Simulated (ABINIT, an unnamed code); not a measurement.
# A GW run on TlBr (Fm-3m) in ABINIT, with inputs changed

Aim: change inputs of a GW run on TlBr (Fm-3m) and see what moves.

Main program and level: ABINIT 10.8.3; LDA and many-body steps on it, plane waves.

## 1. Starting point

The structure is cubic, space group Fm-3m (No. 225). Conventional cell: a = 6.684 Å, b = 6.684 Å, c = 6.684 Å, α = 90.00°, β = 90.00°, γ = 90.00°. Nearest to Tl lie 6 Br at 3.34 Å. Br has 6 Tl at 3.34 Å nearest. Farther neighbours and most contacts between anions are not listed.

Structure file:

```cif
data_structure
_symmetry_space_group_name_H-M 'Fm-3m'
_symmetry_Int_Tables_number 225
_cell_length_a 6.6841
_cell_length_b 6.6841
_cell_length_c 6.6841
_cell_angle_alpha 90.000
_cell_angle_beta 90.000
_cell_angle_gamma 90.000
_cell_volume 298.62
loop_
_atom_site_label
_atom_site_type_symbol
_atom_site_symmetry_multiplicity
_atom_site_Wyckoff_symbol
_atom_site_fract_x
_atom_site_fract_y
_atom_site_fract_z
_atom_site_occupancy
Tl1 Tl 4 a 0.00000 0.00000 0.00000 1
Br1 Br 4 b 0.50000 0.00000 0.00000 1
```

The cell and positions are those that the Materials Project relaxed with its own functionals (PBE, PBE+U or r2SCAN), kept fixed. This is not the form that TlBr usually takes at ambient conditions. Spin-orbit coupling is left out unless a step names it.

## 2. Screening, 4×4×4 mesh, 100 bands, screening to 141.5 eV

This step: ABINIT 10.8.3; RPA screening on LDA, plane waves, norm-conserving pseudopotentials.

The RPA dielectric matrix is built and inverted for each q.

Contents of run.abi:

```
acell 3*1.0 Angstrom
rprim 
  0.000000000000 3.342041763500 3.342041763500
  3.342041763500 -0.000000000000 3.342041763500
  3.342041763500 3.342041763500 0.000000000000
ntypat 2
znucl 81 35
natom 2
typat 1 2
xred 
  0.000000000000 0.000000000000 0.000000000000
  0.500000000000 0.500000000000 0.500000000000
pp_dirpath "pseudos"
pseudos "Tl.upf, Br.upf"
ecut 27
ngkpt 4 4 4
nshiftk 1
shiftk 0 0 0
kptopt 1
chksymbreak 0
istwfk *1
occopt 1
irdwfk 1
optdriver 3
nband 100
ecuteps 5.2
inclvkb 2
awtr 1
symchi 1
indata_prefix "in"
outdata_prefix "out"
tmpdata_prefix "tmp"
```

Launch:

```sh
> OMP_NUM_THREADS=1 mpirun -n 4 abinit run.abi > log
```

Log:

```text
.Version 10.8.3 of ABINIT. v10.8.2 released Aug 2026.

 Symmetries : space group Fm -3 m (#225); Bravais cF (face-center cubic)
[... echo of the input left out ...]
== DATASET  1 ==================================================================
-   mpi_nproc: 4, omp_nthreads: 1 (-1 if OMP is not activated)

--- !DatasetInfo
iteration_state: {dtset: 1, }
dimensions: {natom: 2, nkpt: 8, mband: 100, nsppol: 1, nspinor: 1, nspden: 1, mpw: 3389, }
cutoff_energies: {ecut:  27.0, pawecutdg:  -1.0, }
electrons: {nelect:   2.00000000E+01, charge:   0.00000000E+00, occopt:   1.00000000E+00, tsmear:   1.00000000E-02, }

 SCREENING: Calculation of the susceptibility and dielectric matrices

 Based on a program developped by R.W. Godby, V. Olevano, G. Onida, and L. Reining.
 Incorporated in ABINIT by V. Olevano, G.-M. Rignanese, and M. Torrent.
.Using double precision arithmetic ; gwpc =  8

[... cell and pseudopotentials left out ...]
--------------------------------------------------------------------------------

 ==== K-mesh for the wavefunctions ====
 Number of points in the irreducible wedge :     8
[... list of points left out ...]
 Together with 48 symmetry operations and time-reversal symmetry
 yields    64 points in the full Brillouin Zone.

 ==== Q-mesh for the screening function ====
 Number of points in the irreducible wedge :     8
[... list of points left out ...]
 Together with 48 symmetry operations and time-reversal symmetry
 yields    64 points in the full Brillouin Zone.

 setmesh: FFT mesh size selected  =    30x   30x   30
          total number of points  =        27000

 vcoul_init : cutoff-mode = AUXILIARY_FUNCTION
 q-points for optical limit:   1
     1)      0.000010    0.000020    0.000030

- screening: taking advantage of time-reversal symmetry
- Maximum band index for partially occupied states nbvw = 10
- Remaining bands to be divided among processors   nbcw = 90
- Number of bands treated by each node ~22

 Number of electrons calculated from density =   20.0000; Expected =   20.0000
 average of density, n =  0.039698
 r_s =    1.8185
 omega_plasma =   19.2194 [eV]

 calculating chi0 at frequencies [eV] :
  1    0.000000E+00    0.000000E+00
  2    0.000000E+00    1.921939E+01

--------------------------------------------------------------------------------
  q-point number  1        q = ( 0.000000, 0.000000, 0.000000) [r.l.u.]
--------------------------------------------------------------------------------
[... chi0 elements left out ...]
 For q-point:  0.000010 0.000020 0.000030
  dielectric constant =   5.1709
  dielectric constant without local fields =   6.2737

  Average fulfillment of the sum rule on Im[epsilon] for q-point    1 :     87.34  [%]
[... wings left out ...]
  q-point number  2        q = ( 0.250000, 0.000000, 0.000000) [r.l.u.]
--------------------------------------------------------------------------------
[... chi0 elements left out ...]
  Average fulfillment of the sum rule on Im[epsilon] for q-point    2 :    114.53  [%]

 [... 6 further q-points ...]
```

It took 52 s on 4 MPI ranks of Arm Neoverse N1, shared host; peak memory 0.86 GiB; 3.5 min of CPU time.

This step gave:

- ε∞ with local fields, on this mesh, along the program's q direction: 5.171
- the same without local fields: 6.274
- plasma frequency: 19.22 eV
- plane waves in the screening matrix: 283

Local fields lower ε∞ by 18 %.

## 3. Base

The self-energy is evaluated for the states that the input lists, and the levels follow from it, in one-shot runs by the linearised quasiparticle equation.

This step: G0W0 on LDA, plane waves, norm-conserving pseudopotentials.

Edit run.abi of step 2 so:

```diff
@@ -23,8 +23,17 @@
 irdwfk 1
-optdriver 3
+optdriver 4
 nband 100
+gwcalctyp 0
+ecutsigx 27
+symsigma 1
+nkptgw 2
+kptgw 
+  0.5000000000 0.0000000000 0.0000000000
+  0.0000000000 0.0000000000 0.0000000000
+bdgw 
+  8 13
+  8 13
 ecuteps 5.2
-inclvkb 2
-awtr 1
-symchi 1
+irdscr 1
+ppmodel 1
 indata_prefix "in"
```

Log:

```text
.Version 10.8.3 of ABINIT. v10.8.2 released Aug 2026.

 Symmetries : space group Fm -3 m (#225); Bravais cF (face-center cubic)
[... echo of the input left out ...]
== DATASET  1 ==================================================================
-   mpi_nproc: 4, omp_nthreads: 1 (-1 if OMP is not activated)

--- !DatasetInfo
iteration_state: {dtset: 1, }
dimensions: {natom: 2, nkpt: 8, mband: 100, nsppol: 1, nspinor: 1, nspden: 1, mpw: 3389, }
cutoff_energies: {ecut:  27.0, pawecutdg:  -1.0, }
electrons: {nelect:   2.00000000E+01, charge:   0.00000000E+00, occopt:   1.00000000E+00, tsmear:   1.00000000E-02, }

 SIGMA: Calculation of the GW corrections

 Based on a program developped by R.W. Godby, V. Olevano, G. Onida, and L. Reining.
 Incorporated in ABINIT by V. Olevano, G.-M. Rignanese, and M. Torrent.
.Using double precision arithmetic ; gwpc =  8

[... cell and pseudopotentials left out ...]
--------------------------------------------------------------------------------

 ==== K-mesh for the wavefunctions ====
 Number of points in the irreducible wedge :     8
[... list of points left out ...]
 Together with 48 symmetry operations and time-reversal symmetry
 yields    64 points in the full Brillouin Zone.

 ==== Q-mesh for screening function ====
 Number of points in the irreducible wedge :     8
[... list of points left out ...]
 Together with 48 symmetry operations and time-reversal symmetry
 yields    64 points in the full Brillouin Zone.

 vcoul_init : cutoff-mode = AUXILIARY_FUNCTION
 q-points for optical limit:   1
     1)      0.000010    0.000020    0.000030
 setmesh: FFT mesh size selected  =    45x   45x   45
          total number of points  =        91125

 Number of electrons calculated from density =   20.0000; Expected =   20.0000
 average of density, n =  0.039698
 r_s =    1.8185
 omega_plasma =   19.2194 [eV]

 === KS Band Gaps ===
  >>>> For spin  1
   Minimum direct gap =   1.9599 [eV], located at k-point      :   0.5000  0.0000  0.0000
   Fundamental gap    =   1.9599 [eV], Top of valence bands at :   0.5000  0.0000  0.0000
                                       Bottom of conduction at :   0.5000  0.0000  0.0000
 SIGMA fundamental parameters:
 PLASMON POLE MODEL  1
 number of plane-waves for SigmaX                 3383
 number of plane-waves for SigmaC and W            283
 number of plane-waves for wavefunctions          3383
 number of bands                                   100
 number of independent spin polarizations            1
 number of spinorial components                      1
 number of k-points in IBZ                           8
 number of q-points in IBZ                           8
 number of symmetry operations                      48
 number of k-points in BZ                           64
 number of q-points in BZ                           64
 number of frequencies for dSigma/dE                 9
 frequency step for dSigma/dE [eV]                0.25
 number of omega for Sigma on real axis              0
 max omega for Sigma on real axis  [eV]           0.00
 zcut for avoiding poles [eV]                     0.10

 EPSILON^-1 parameters (SCR file):
 dimension of the eps^-1 matrix on file            283
 dimension of the eps^-1 matrix used               283
 number of plane-waves for wavefunctions          3383
 number of bands                                   100
 number of q-points in IBZ                           8
 number of frequencies                               2
 number of real frequencies                          1
 number of imag frequencies                          1

 matrix elements of self-energy operator (all in [eV])

 Perturbative Calculation

--- !SelfEnergy_ee
iteration_state: {dtset: 1, }
kpoint     : [   0.500,    0.000,    0.000, ]
spin       : 1
KS_gap     :    1.960
QP_gap     :    3.291
Delta_QP_KS:    1.331
data: !SigmaeeData |
     Band     E0 <VxcDFT>   SigX SigC(E0)      Z dSigC/dE  Sig(E)    E-E0       E
        8  -0.517 -12.650 -16.233   2.548   0.777  -0.288 -13.454  -0.804  -1.321
        9  -0.517 -12.650 -16.233   2.548   0.777  -0.288 -13.454  -0.804  -1.321
       10   0.887 -13.283 -15.695   1.365   0.792  -0.262 -14.113  -0.829   0.057
       11   2.847  -8.207  -4.925  -2.673   0.824  -0.214  -7.705   0.502   3.348
       12   4.904  -9.237  -5.683  -2.786   0.817  -0.224  -8.610   0.628   5.531
       13   4.904  -9.237  -5.683  -2.786   0.817  -0.224  -8.610   0.628   5.531

--- !SelfEnergy_ee
iteration_state: {dtset: 1, }
kpoint     : [   0.000,    0.000,    0.000, ]
spin       : 1
KS_gap     :    7.607
QP_gap     :    9.197
Delta_QP_KS:    1.589
data: !SigmaeeData |
     Band     E0 <VxcDFT>   SigX SigC(E0)      Z dSigC/dE  Sig(E)    E-E0       E
[...]
11   6.931 -10.130  -6.056  -3.198   0.801  -0.248  -9.429   0.702   7.633
       12   6.931 -10.130  -6.056  -3.198   0.801  -0.248  -9.429   0.702   7.633
       13   6.931 -10.130  -6.056  -3.198   0.801  -0.248  -9.429   0.702   7.633

== END DATASET(S) ==============================================================
================================================================================

 -outvars: echo values of variables after computation  --------
           etotal      0.0000000000E+00
            nband         100
             nkpt           8
          spgroup         225
 [... the other variables as echoed above ...]

 Calculation completed.
```

Elapsed: 26 s, on 4 MPI ranks; peak memory 0.93 GiB; 1.7 min of CPU time.

Numbers from this step:

```yaml
g0w0_gap_on_the_points_computed: 3.291 eV
starting_gap_on_the_mesh: 1.960 eV
k_of_the_valence_top: 0.5, 0, 0
k_of_the_conduction_bottom: 0.5, 0, 0
z_at_the_valence_top: 0.792
z_at_the_conduction_bottom: 0.824
least_direct_g0w0_gap_on_the_computed_points: 3.291 eV
```

The gap on the mesh goes from 1.96 eV to 3.29 eV, a correction of +1.33 eV.

## 4. Exchange cutoff of one hartree

Edit run.abi of step 3 so:

```diff
@@ -26,3 +26,3 @@
 gwcalctyp 0
-ecutsigx 27
+ecutsigx 1
 symsigma 1
```

Log:

```text
.Version 10.8.3 of ABINIT. v10.8.2 released Aug 2026.

 Symmetries : space group Fm -3 m (#225); Bravais cF (face-center cubic)
[... echo of the input left out ...]
== DATASET  1 ==================================================================
-   mpi_nproc: 4, omp_nthreads: 1 (-1 if OMP is not activated)

--- !DatasetInfo
iteration_state: {dtset: 1, }
dimensions: {natom: 2, nkpt: 8, mband: 100, nsppol: 1, nspinor: 1, nspden: 1, mpw: 3389, }
cutoff_energies: {ecut:  27.0, pawecutdg:  -1.0, }
electrons: {nelect:   2.00000000E+01, charge:   0.00000000E+00, occopt:   1.00000000E+00, tsmear:   1.00000000E-02, }

 SIGMA: Calculation of the GW corrections

 Based on a program developped by R.W. Godby, V. Olevano, G. Onida, and L. Reining.
 Incorporated in ABINIT by V. Olevano, G.-M. Rignanese, and M. Torrent.
.Using double precision arithmetic ; gwpc =  8

[... cell and pseudopotentials left out ...]
--------------------------------------------------------------------------------

 ==== K-mesh for the wavefunctions ====
 Number of points in the irreducible wedge :     8
[... list of points left out ...]
 Together with 48 symmetry operations and time-reversal symmetry
 yields    64 points in the full Brillouin Zone.

 ==== Q-mesh for screening function ====
 Number of points in the irreducible wedge :     8
[... list of points left out ...]
 Together with 48 symmetry operations and time-reversal symmetry
 yields    64 points in the full Brillouin Zone.

 vcoul_init : cutoff-mode = AUXILIARY_FUNCTION
 q-points for optical limit:   1
     1)      0.000010    0.000020    0.000030
 setmesh: FFT mesh size selected  =    25x   25x   25
          total number of points  =        15625

 Number of electrons calculated from density =   20.0000; Expected =   20.0000
[...]
number of omega for Sigma on real axis              0
 max omega for Sigma on real axis  [eV]           0.00
 zcut for avoiding poles [eV]                     0.10

 EPSILON^-1 parameters (SCR file):
 dimension of the eps^-1 matrix on file            283
 dimension of the eps^-1 matrix used                27
 number of plane-waves for wavefunctions          3383
 number of bands                                   100
 number of q-points in IBZ                           8
 number of frequencies                               2
 number of real frequencies                          1
 number of imag frequencies                          1

 matrix elements of self-energy operator (all in [eV])

 Perturbative Calculation

--- !SelfEnergy_ee
iteration_state: {dtset: 1, }
kpoint     : [   0.500,    0.000,    0.000, ]
spin       : 1
KS_gap     :    1.960
QP_gap     :    1.160
Delta_QP_KS:   -0.800
data: !SigmaeeData |
     Band     E0 <VxcDFT>   SigX SigC(E0)      Z dSigC/dE  Sig(E)    E-E0       E
        8  -0.517 -12.650 -13.811   2.745   0.796  -0.256 -11.389   1.261   0.744
        9  -0.517 -12.650 -13.811   2.745   0.796  -0.256 -11.389   1.261   0.744
       10   0.887 -13.283 -12.597   1.789   0.811  -0.232 -11.275   2.009   2.895
[...]
--- !SelfEnergy_ee
iteration_state: {dtset: 1, }
kpoint     : [   0.000,    0.000,    0.000, ]
spin       : 1
KS_gap     :    7.607
QP_gap     :    8.567
Delta_QP_KS:    0.960
data: !SigmaeeData |
     Band     E0 <VxcDFT>   SigX SigC(E0)      Z dSigC/dE  Sig(E)    E-E0       E
[...]
12   6.931 -10.130  -4.443  -3.210   0.809  -0.237  -8.127   2.003   8.934
       13   6.931 -10.130  -4.443  -3.210   0.809  -0.237  -8.127   2.003   8.934

== END DATASET(S) ==============================================================
================================================================================

 -outvars: echo values of variables after computation  --------
           etotal      0.0000000000E+00
            nband         100
             nkpt           8
          spgroup         225
 [... the other variables as echoed above ...]

 Calculation completed.
```

Run time: 4.8 s. Hardware: 4 MPI ranks; peak memory 0.34 GiB.

The run ended normally, though the input holds a fault or crude settings.

The fault put into this input: exchange cutoff of one hartree. It printed a gap of 1.16 eV, an artefact of the input.

## 5. The runs together

Times are wall times on 4 MPI ranks of Arm Neoverse N1, shared host, good to a factor of about two. A run's time includes the screening step that it read.

```csv
run,mesh,bands,screening cutoff (eV),DFT gap (eV),gap on the mesh (eV),direct (eV),ε∞ used,time
base,4×4×4,100,141.5,1.960,3.291,3.291,5.17,78 s
```

## 6. Results

```json
{
 "base": "3.291 eV",
 "known limits": "not at the basis limit; exchange with frozen shells missing; no spin-orbit coupling"
}
```

**Reading.** Bands and cutoff are finite, so the gap is not at the basis limit. The miss can reach some tenths of an eV and take either sign; the mesh is an error of its own. In the G0W0 run levels were corrected at 2 k points alone, so a gap called «on the mesh» is the least over those, and an edge elsewhere would be missed. Where an edge is built on 6p states of lead, bismuth or thallium, scalar-relativistic gaps usually stand too wide, by a few tenths to over one eV. The norm-conserving file of at least one element keeps a d shell over frozen s and p shells of the same row. Exchange with those shells is missing from the self-energy, an error of 0.3 to 0.9 eV in cases checked, whose sign depends on which edge lies on those atoms. The many-body steps are scalar-relativistic: spin-orbit coupling is not in them.

[Paths, hosts, dates, memory and timing lines, banners, echoed tables and standing remarks are left out of the program output.]

[Logs are printed without paths, hosts, clocks, repeated set-up lines and the standing remarks that a program may print on its own settings, such as how far it seeks lower states.]

[Runs of the session that timed out or met a known fault of the program may be left out.]

[Hosts, paths, dates, database ids (printed as entryN), source tags and the programs' standing remarks are cut or masked in the printed files.]

[G0W0 gaps are taken among the corrected bands and points alone; a level outside them can change the order at an edge.]

[Where the unnamed code stands beside ABINIT at settings called matched, ABINIT's density can come from a denser mesh and the files from another edition; pairs whose starting gaps differed by over 0.03 eV were left out, so agreement reads better than it is.]
